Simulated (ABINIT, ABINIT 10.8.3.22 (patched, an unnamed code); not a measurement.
# How the form of the self-energy moves the gap of AlN (P6_3mc)

How much does the gap of AlN (P6_3mc) depend on the approximation to the self-energy?

Program: ABINIT 10.8.3.22 (patched build). Level of theory: LDA and many-body steps on it, plane waves. Results are calculated unless marked as measured.

The database entry behind the starting cell differs from later determinations by our own check (inner coordinate u about 0.002 short), so it need not match the best structure at ambient conditions.

**1. Set-up**

Symmetry: P6_3mc, No. 186, hexagonal system. The conventional cell has a = 3.113 Å, b = 3.113 Å, c = 4.981 Å, α = 90.00°, β = 90.00°, γ = 120.00°. Nearest to Al lie 4 N at 1.89 Å. Nearest to N lie 4 Al at 1.89 Å. Farther neighbours and most contacts between anions are not listed.

The cell and positions come from the Crystallography Open Database and are kept as given unless a step says otherwise.

**2. Empty states on the mesh, 3×3×2 mesh, 144 bands**

This step: ABINIT 10.8.3.22 (patched build); DFT, LDA, plane waves, norm-conserving pseudopotentials.

The sums over transitions need many empty states on a uniform mesh; this step solves for them.

Input file run.abi:

```
acell 3*1.0 Angstrom
rprim 
  3.113000000011 -0.000000000003 0.000000000000
  -1.556500000003 2.695937081992 0.000000000000
  0.000000000000 0.000000000000 4.981000000000
ntypat 2
znucl 13 7
natom 4
typat 1 1 2 2
xred 
  0.333333333333 0.666666666667 0.000000000000
  0.666666666667 0.333333333333 0.500000000000
  0.333333333333 0.666666666667 0.380000000000
  0.666666666667 0.333333333333 0.880000000000
pp_dirpath "pseudos"
pseudos "Al.upf, N.upf"
ecut 36
ngkpt 3 3 2
nshiftk 1
shiftk 0 0 0
kptopt 1
chksymbreak 0
iscf -2
irdden 1
istwfk *1
nband 144
nbdbuf 12
tolwfr 1e-09
nstep 60
prtvol 0
indata_prefix "in"
outdata_prefix "out"
tmpdata_prefix "tmp"
```

The run is started by

```console
$ abinit run.abi > log
```

Numbers of over 12 decimals in the logs are rounded to 6 here.

Output:

```text
.Version 10.8.3.22 of ABINIT. v10.8.2 released Aug 2026.

 Symmetries : space group P6_3 m c (#186); Bravais hP (primitive hexag.)
[... echo of the input left out ...]
== DATASET  1 ==================================================================
-   mpi_nproc: 1, omp_nthreads: -1 (-1 if OMP is not activated)

--- !DatasetInfo
iteration_state: {dtset: 1, }
dimensions: {natom: 4, nkpt: 6, mband: 144, nsppol: 1, nspinor: 1, nspden: 1, mpw: 2934, }
cutoff_energies: {ecut:  36.0, pawecutdg:  -1.0, }
[...]
4.04115    4.05507    4.07066    4.07066    4.18779    4.18779    4.21880    4.24943
   4.31002    4.31803    4.31803    4.52845    4.52885    4.53282    4.61939    4.63761
 prteigrs : prtvol=0 or 1, do not print more k-points.

== END DATASET(S) ==============================================================
================================================================================

 -outvars: echo values of variables after computation  --------
            nband         144
             nkpt           6
          spgroup         186
 [... the other variables as echoed above ...]

 Calculation completed.
```

Elapsed: 62 s, on 1 MPI rank of Arm Neoverse V2, shared host; peak memory 0.1 GiB.

Numbers from this step:

| Quantity | Value |
| --- | --- |
| gap | 4.255 eV |
| k of the valence top | 0, 0, 0 |
| k of the conduction bottom | 0, 0, 0 |
| least direct gap | 4.255 eV |
| k points computed | 6 |
| lowest point of the top converged band, above the valence top | 105.1091 eV |

On this mesh the gap is 4.255 eV.

The density comes from a self-consistent run that is not shown.

**3. Screening, 3×3×2 mesh, 58 bands, screening to 141.5 eV**

The RPA dielectric matrix is built and inverted for each q.

This step: RPA screening on LDA, plane waves, norm-conserving pseudopotentials.

Changes to run.abi since step 2:

```diff
@@ -22,10 +22,11 @@
 chksymbreak 0
-iscf -2
-irdden 1
 istwfk *1
-nband 144
-nbdbuf 12
-tolwfr 1e-09
-nstep 60
-prtvol 0
+occopt 1
+irdwfk 1
+optdriver 3
+nband 58
+ecuteps 5.2
+inclvkb 2
+awtr 1
+symchi 1
 indata_prefix "in"
```

The run is started by

```console
$ abinit run.abi > log
```

Output:

```text
.Version 10.8.3.22 of ABINIT. v10.8.2 released Aug 2026.

 Symmetries : space group P6_3 m c (#186); Bravais hP (primitive hexag.)
[... echo of the input left out ...]
== DATASET  1 ==================================================================
-   mpi_nproc: 1, omp_nthreads: -1 (-1 if OMP is not activated)

--- !DatasetInfo
iteration_state: {dtset: 1, }
dimensions: {natom: 4, nkpt: 6, mband: 58, nsppol: 1, nspinor: 1, nspden: 1, mpw: 2934, }
cutoff_energies: {ecut:  36.0, pawecutdg:  -1.0, }
electrons: {nelect:   1.60000000E+01, charge:   0.00000000E+00, occopt:   1.00000000E+00, tsmear:   1.00000000E-02, }

 SCREENING: Calculation of the susceptibility and dielectric matrices

 Based on a program developped by R.W. Godby, V. Olevano, G. Onida, and L. Reining.
 Incorporated in ABINIT by V. Olevano, G.-M. Rignanese, and M. Torrent.
.Using double precision arithmetic ; gwpc =  8

[... cell and pseudopotentials left out ...]
--------------------------------------------------------------------------------

 ==== K-mesh for the wavefunctions ====
 Number of points in the irreducible wedge :     6
[... list of points left out ...]
 Together with 12 symmetry operations and time-reversal symmetry
 yields    18 points in the full Brillouin Zone.

 ==== Q-mesh for the screening function ====
 Number of points in the irreducible wedge :     6
[... list of points left out ...]
 Together with 12 symmetry operations and time-reversal symmetry
 yields    18 points in the full Brillouin Zone.

 setmesh: FFT mesh size selected  =    20x   20x   36
          total number of points  =        14400

 vcoul_init : cutoff-mode = AUXILIARY_FUNCTION
 q-points for optical limit:   1
     1)      0.000010    0.000020    0.000030

- screening: taking advantage of time-reversal symmetry
- Maximum band index for partially occupied states nbvw = 8
- Remaining bands to be divided among processors   nbcw = 50
- Number of bands treated by each node ~50

 Number of electrons calculated from density =   16.0000; Expected =   16.0000
 average of density, n =  0.056718
 r_s =    1.6146
 omega_plasma =   22.9728 [eV]

 calculating chi0 at frequencies [eV] :
  1    0.000000E+00    0.000000E+00
  2    0.000000E+00    2.297283E+01

--------------------------------------------------------------------------------
  q-point number  1        q = ( 0.000000, 0.000000, 0.000000) [r.l.u.]
--------------------------------------------------------------------------------
[... chi0 elements left out ...]
 For q-point:  0.000010 0.000020 0.000030
  dielectric constant =   5.0476
  dielectric constant without local fields =   5.5210

  Average fulfillment of the sum rule on Im[epsilon] for q-point    1 :     64.61  [%]
[... wings left out ...]
  q-point number  2        q = ( 0.333333, 0.000000, 0.000000) [r.l.u.]
--------------------------------------------------------------------------------
[... chi0 elements left out ...]
  Average fulfillment of the sum rule on Im[epsilon] for q-point    2 :     72.34  [%]

 [... 4 further q-points ...]
```

Wall time 8.5 s (1 MPI rank); peak memory 0.15 GiB.

This step gave:

| Property | Result |
| --- | --- |
| ε∞ with local fields, on this mesh, along the program's q direction | 5.048 |
| the same without local fields | 5.521 |
| plasma frequency | 22.97 eV |
| plane waves in the screening matrix | 147 |

Local fields lower ε∞ by 9 %. On a Γ-centred mesh this coarse the value itself is usually too large, while a short band sum pulls it down.

**4. G0W0, Godby-Needs plasmon pole**

The self-energy is evaluated for the states that the input lists, and the levels follow from it, in one-shot runs by the linearised quasiparticle equation.

This step: G0W0 on LDA, plane waves, norm-conserving pseudopotentials.

Changes to run.abi since step 3:

```diff
@@ -25,8 +25,15 @@
 irdwfk 1
-optdriver 3
+optdriver 4
 nband 58
+gwcalctyp 0
+ecutsigx 36
+symsigma 1
+nkptgw 1
+kptgw 
+  0.0000000000 0.0000000000 0.0000000000
+bdgw 
+  6 10
 ecuteps 5.2
-inclvkb 2
-awtr 1
-symchi 1
+irdscr 1
+ppmodel 1
 indata_prefix "in"
```

The run is started by

```console
$ abinit run.abi > log
```

Output:

```text
.Version 10.8.3.22 of ABINIT. v10.8.2 released Aug 2026.

 Symmetries : space group P6_3 m c (#186); Bravais hP (primitive hexag.)
[... echo of the input left out ...]
== DATASET  1 ==================================================================
-   mpi_nproc: 1, omp_nthreads: -1 (-1 if OMP is not activated)

--- !DatasetInfo
iteration_state: {dtset: 1, }
dimensions: {natom: 4, nkpt: 6, mband: 58, nsppol: 1, nspinor: 1, nspden: 1, mpw: 2934, }
cutoff_energies: {ecut:  36.0, pawecutdg:  -1.0, }
electrons: {nelect:   1.60000000E+01, charge:   0.00000000E+00, occopt:   1.00000000E+00, tsmear:   1.00000000E-02, }

 SIGMA: Calculation of the GW corrections

 Based on a program developped by R.W. Godby, V. Olevano, G. Onida, and L. Reining.
 Incorporated in ABINIT by V. Olevano, G.-M. Rignanese, and M. Torrent.
.Using double precision arithmetic ; gwpc =  8

[... cell and pseudopotentials left out ...]
--------------------------------------------------------------------------------

 ==== K-mesh for the wavefunctions ====
 Number of points in the irreducible wedge :     6
[... list of points left out ...]
 Together with 12 symmetry operations and time-reversal symmetry
 yields    18 points in the full Brillouin Zone.

 ==== Q-mesh for screening function ====
 Number of points in the irreducible wedge :     6
[... list of points left out ...]
 Together with 12 symmetry operations and time-reversal symmetry
 yields    18 points in the full Brillouin Zone.

 vcoul_init : cutoff-mode = AUXILIARY_FUNCTION
 q-points for optical limit:   1
     1)      0.000010    0.000020    0.000030
 setmesh: FFT mesh size selected  =    27x   27x   54
          total number of points  =        39366

 Number of electrons calculated from density =   16.0000; Expected =   16.0000
 average of density, n =  0.056718
 r_s =    1.6146
 omega_plasma =   22.9728 [eV]

 === KS Band Gaps ===
  >>>> For spin  1
   Minimum direct gap =   4.2550 [eV], located at k-point      :   0.0000  0.0000  0.0000
   Fundamental gap    =   4.2550 [eV], Top of valence bands at :   0.0000  0.0000  0.0000
                                       Bottom of conduction at :   0.0000  0.0000  0.0000
 SIGMA fundamental parameters:
 PLASMON POLE MODEL  1
 number of plane-waves for SigmaX                 2863
 number of plane-waves for SigmaC and W            147
 number of plane-waves for wavefunctions          2863
 number of bands                                    58
 number of independent spin polarizations            1
 number of spinorial components                      1
 number of k-points in IBZ                           6
 number of q-points in IBZ                           6
 number of symmetry operations                      12
 number of k-points in BZ                           18
 number of q-points in BZ                           18
 number of frequencies for dSigma/dE                 9
 frequency step for dSigma/dE [eV]                0.25
 number of omega for Sigma on real axis              0
 max omega for Sigma on real axis  [eV]           0.00
 zcut for avoiding poles [eV]                     0.10

 EPSILON^-1 parameters (SCR file):
 dimension of the eps^-1 matrix on file            147
 dimension of the eps^-1 matrix used               147
 number of plane-waves for wavefunctions          2863
 number of bands                                    58
 number of q-points in IBZ                           6
 number of frequencies                               2
 number of real frequencies                          1
 number of imag frequencies                          1

 matrix elements of self-energy operator (all in [eV])

 Perturbative Calculation

--- !SelfEnergy_ee
iteration_state: {dtset: 1, }
kpoint     : [   0.000,    0.000,    0.000, ]
spin       : 1
KS_gap     :    4.255
QP_gap     :    5.594
Delta_QP_KS:    1.339
data: !SigmaeeData |
     Band     E0 <VxcDFT>   SigX SigC(E0)      Z dSigC/dE  Sig(E)    E-E0       E
        6   5.481 -16.826 -20.889   3.626   0.791  -0.264 -17.172  -0.346   5.135
        7   5.481 -16.826 -20.889   3.626   0.791  -0.264 -17.172  -0.346   5.135
        8   5.659 -16.916 -20.711   3.452   0.793  -0.261 -17.188  -0.272   5.387
        9   9.914 -12.734  -7.790  -3.639   0.818  -0.223 -11.667   1.067  10.981
       10  12.222 -11.070  -5.601  -4.100   0.827  -0.210  -9.939   1.131  13.353

== END DATASET(S) ==============================================================
================================================================================

 -outvars: echo values of variables after computation  --------
           etotal      0.0000000000E+00
            nband          58
             nkpt           6
          spgroup         186
 [... the other variables as echoed above ...]

 Calculation completed.
```

Elapsed: 3.3 s, on 1 MPI rank; peak memory 0.16 GiB.

This step gave:

```yaml
g0w0_gap_on_the_points_computed: 5.594 eV
starting_gap_on_the_mesh: 4.255 eV
k_of_the_valence_top: 0, 0, 0
k_of_the_conduction_bottom: 0, 0, 0
z_at_the_valence_top: 0.793
z_at_the_conduction_bottom: 0.818
least_direct_g0w0_gap_on_the_computed_points: 5.594 eV
```

The gap on the mesh goes from 4.26 eV to 5.59 eV, a correction of +1.34 eV.

**5. G0W0, Engel-Farid plasmon pole**

Changes to run.abi since step 4:

```diff
@@ -37,3 +37,3 @@
 irdscr 1
-ppmodel 1
+ppmodel 4
 indata_prefix "in"
```

The run is started by

```console
$ abinit run.abi > log
```

Output:

```text
.Version 10.8.3.22 of ABINIT. v10.8.2 released Aug 2026.

 Symmetries : space group P6_3 m c (#186); Bravais hP (primitive hexag.)
[... echo of the input left out ...]
== DATASET  1 ==================================================================
-   mpi_nproc: 1, omp_nthreads: -1 (-1 if OMP is not activated)

--- !DatasetInfo
iteration_state: {dtset: 1, }
dimensions: {natom: 4, nkpt: 6, mband: 58, nsppol: 1, nspinor: 1, nspden: 1, mpw: 2934, }
cutoff_energies: {ecut:  36.0, pawecutdg:  -1.0, }
electrons: {nelect:   1.60000000E+01, charge:   0.00000000E+00, occopt:   1.00000000E+00, tsmear:   1.00000000E-02, }

 SIGMA: Calculation of the GW corrections

 Based on a program developped by R.W. Godby, V. Olevano, G. Onida, and L. Reining.
 Incorporated in ABINIT by V. Olevano, G.-M. Rignanese, and M. Torrent.
.Using double precision arithmetic ; gwpc =  8

[... cell and pseudopotentials left out ...]
--------------------------------------------------------------------------------

 ==== K-mesh for the wavefunctions ====
 Number of points in the irreducible wedge :     6
[... list of points left out ...]
 Together with 12 symmetry operations and time-reversal symmetry
 yields    18 points in the full Brillouin Zone.

 ==== Q-mesh for screening function ====
 Number of points in the irreducible wedge :     6
[... list of points left out ...]
 Together with 12 symmetry operations and time-reversal symmetry
 yields    18 points in the full Brillouin Zone.

 vcoul_init : cutoff-mode = AUXILIARY_FUNCTION
 q-points for optical limit:   1
     1)      0.000010    0.000020    0.000030
 setmesh: FFT mesh size selected  =    27x   27x   54
          total number of points  =        39366

 Number of electrons calculated from density =   16.0000; Expected =   16.0000
[...]
number of q-points in IBZ                           6
 number of symmetry operations                      12
 number of k-points in BZ                           18
 number of q-points in BZ                           18
 number of frequencies for dSigma/dE                 9
 frequency step for dSigma/dE [eV]                0.25
 number of omega for Sigma on real axis              0
 max omega for Sigma on real axis  [eV]           0.00
 zcut for avoiding poles [eV]                     0.10

 EPSILON^-1 parameters (SCR file):
 dimension of the eps^-1 matrix on file            147
 dimension of the eps^-1 matrix used               147
 number of plane-waves for wavefunctions          2863
 number of bands                                    58
 number of q-points in IBZ                           6
 number of frequencies                               2
 number of real frequencies                          1
 number of imag frequencies                          1

 matrix elements of self-energy operator (all in [eV])

 Perturbative Calculation

--- !SelfEnergy_ee
iteration_state: {dtset: 1, }
kpoint     : [   0.000,    0.000,    0.000, ]
spin       : 1
KS_gap     :    4.255
QP_gap     :    5.626
Delta_QP_KS:    1.371
data: !SigmaeeData |
     Band     E0 <VxcDFT>   SigX SigC(E0)      Z dSigC/dE  Sig(E)    E-E0       E
        6   5.481 -16.826 -20.889   3.482   0.804  -0.243 -17.293  -0.467   5.014
        7   5.481 -16.826 -20.889   3.482   0.804  -0.243 -17.293  -0.467   5.014
        8   5.659 -16.916 -20.711   3.317   0.806  -0.241 -17.301  -0.385   5.274
        9   9.914 -12.734  -7.790  -3.757   0.831  -0.203 -11.748   0.986  10.900
       10  12.222 -11.070  -5.601  -4.216   0.837  -0.194 -10.021   1.048  13.270

== END DATASET(S) ==============================================================
================================================================================

 -outvars: echo values of variables after computation  --------
           etotal      0.0000000000E+00
            nband          58
             nkpt           6
          spgroup         186
 [... the other variables as echoed above ...]

 Calculation completed.
```

Elapsed: 2.3 s, on 1 MPI rank; peak memory 0.16 GiB.

This step gave:

```
G0W0 gap on the points computed              : 5.626 eV
starting gap on the mesh                     : 4.255 eV
k of the valence top                         : 0, 0, 0
k of the conduction bottom                   : 0, 0, 0
Z at the valence top                         : 0.806
Z at the conduction bottom                   : 0.831
least direct G0W0 gap on the computed points : 5.626 eV
```

Against G0W0 in ABINIT (3×3×2 mesh, 58 bands, screening to 141.5 eV, Godby-Needs plasmon pole), the gap moves by +0.032 eV.

**6. G0W0, Hybertsen-Louie plasmon pole**

Changes to run.abi since step 5:

```diff
@@ -37,3 +37,3 @@
 irdscr 1
-ppmodel 4
+ppmodel 2
 indata_prefix "in"
```

The run is started by

```console
$ abinit run.abi > log
```

Output:

```text
.Version 10.8.3.22 of ABINIT. v10.8.2 released Aug 2026.

 Symmetries : space group P6_3 m c (#186); Bravais hP (primitive hexag.)
[... echo of the input left out ...]
== DATASET  1 ==================================================================
-   mpi_nproc: 1, omp_nthreads: -1 (-1 if OMP is not activated)

--- !DatasetInfo
iteration_state: {dtset: 1, }
dimensions: {natom: 4, nkpt: 6, mband: 58, nsppol: 1, nspinor: 1, nspden: 1, mpw: 2934, }
cutoff_energies: {ecut:  36.0, pawecutdg:  -1.0, }
[...]
8   5.659 -16.916 -20.711   3.236   0.832  -0.202 -17.381  -0.466   5.193
        9   9.914 -12.734  -7.790  -3.922   0.848  -0.179 -11.868   0.866  10.780
       10  12.222 -11.070  -5.601  -4.288   0.853  -0.172 -10.063   1.007  13.229

== END DATASET(S) ==============================================================
================================================================================

 -outvars: echo values of variables after computation  --------
           etotal      0.0000000000E+00
            nband          58
             nkpt           6
          spgroup         186
 [... the other variables as echoed above ...]

 Calculation completed.
```

Run time: 3.2 s. Hardware: 1 MPI rank; peak memory 0.16 GiB.

Numbers from this step:

- G0W0 gap on the points computed: 5.587 eV
- starting gap on the mesh: 4.255 eV
- k of the valence top: 0, 0, 0
- k of the conduction bottom: 0, 0, 0
- least direct G0W0 gap on the computed points: 5.587 eV

Against G0W0 in ABINIT (3×3×2 mesh, 58 bands, screening to 141.5 eV, Godby-Needs plasmon pole), the gap moves by −0.007 eV.

**7. One-shot COHSEX**

This step: one-shot COHSEX on LDA, plane waves, norm-conserving pseudopotentials.

Changes to run.abi since step 6:

```diff
@@ -27,3 +27,3 @@
 nband 58
-gwcalctyp 0
+gwcalctyp 7
 ecutsigx 36
@@ -37,3 +37,2 @@
 irdscr 1
-ppmodel 2
 indata_prefix "in"
```

The run is started by

```console
$ abinit run.abi > log
```

Output:

```text
.Version 10.8.3.22 of ABINIT. v10.8.2 released Aug 2026.

 Symmetries : space group P6_3 m c (#186); Bravais hP (primitive hexag.)
[... echo of the input left out ...]
== DATASET  1 ==================================================================
-   mpi_nproc: 1, omp_nthreads: -1 (-1 if OMP is not activated)

--- !DatasetInfo
iteration_state: {dtset: 1, }
dimensions: {natom: 4, nkpt: 6, mband: 58, nsppol: 1, nspinor: 1, nspden: 1, mpw: 2934, }
cutoff_energies: {ecut:  36.0, pawecutdg:  -1.0, }
[...]
8   5.659 -16.916 -20.711   0.954   1.000   0.000 -19.757  -2.842   2.817
        9   9.914 -12.734  -7.790  -5.113   1.000   0.000 -12.903  -0.170   9.744
       10  12.222 -11.070  -5.601  -5.601   1.000   0.000 -11.203  -0.133  12.089

== END DATASET(S) ==============================================================
================================================================================

 -outvars: echo values of variables after computation  --------
           etotal      0.0000000000E+00
            nband          58
             nkpt           6
          spgroup         186
 [... the other variables as echoed above ...]

 Calculation completed.
```

The job ended after 1.7 s (1 MPI rank; peak memory 0.12 GiB).

Numbers from this step:

| Quantity | Value |
| --- | --- |
| quasiparticle gap on the points computed | 6.927 eV |
| starting gap on the mesh | 4.255 eV |
| k of the valence top | 0, 0, 0 |
| k of the conduction bottom | 0, 0, 0 |
| least direct quasiparticle gap on the computed points | 6.927 eV |

Against G0W0 in ABINIT (3×3×2 mesh, 58 bands, screening to 141.5 eV, Godby-Needs plasmon pole), the gap moves by +1.333 eV.

(Part 1 of 2 ends here.)

[Paths, hosts, dates, memory and timing lines, banners, echoed tables and standing remarks are left out of the program output.]

[Logs are printed without paths, hosts, clocks, repeated set-up lines and the standing remarks that a program may print on its own settings, such as how far it seeks lower states.]

[Runs of the session that timed out or met a known fault of the program may be left out.]

[Hosts, paths, dates, database ids (printed as entryN), source tags and the programs' standing remarks are cut or masked in the printed files.]

[G0W0 gaps are taken among the corrected bands and points alone; a level outside them can change the order at an edge.]

[Where the unnamed code stands beside ABINIT at settings called matched, ABINIT's density can come from a denser mesh and the files from another edition; pairs whose starting gaps differed by over 0.03 eV were left out, so agreement reads better than it is.]
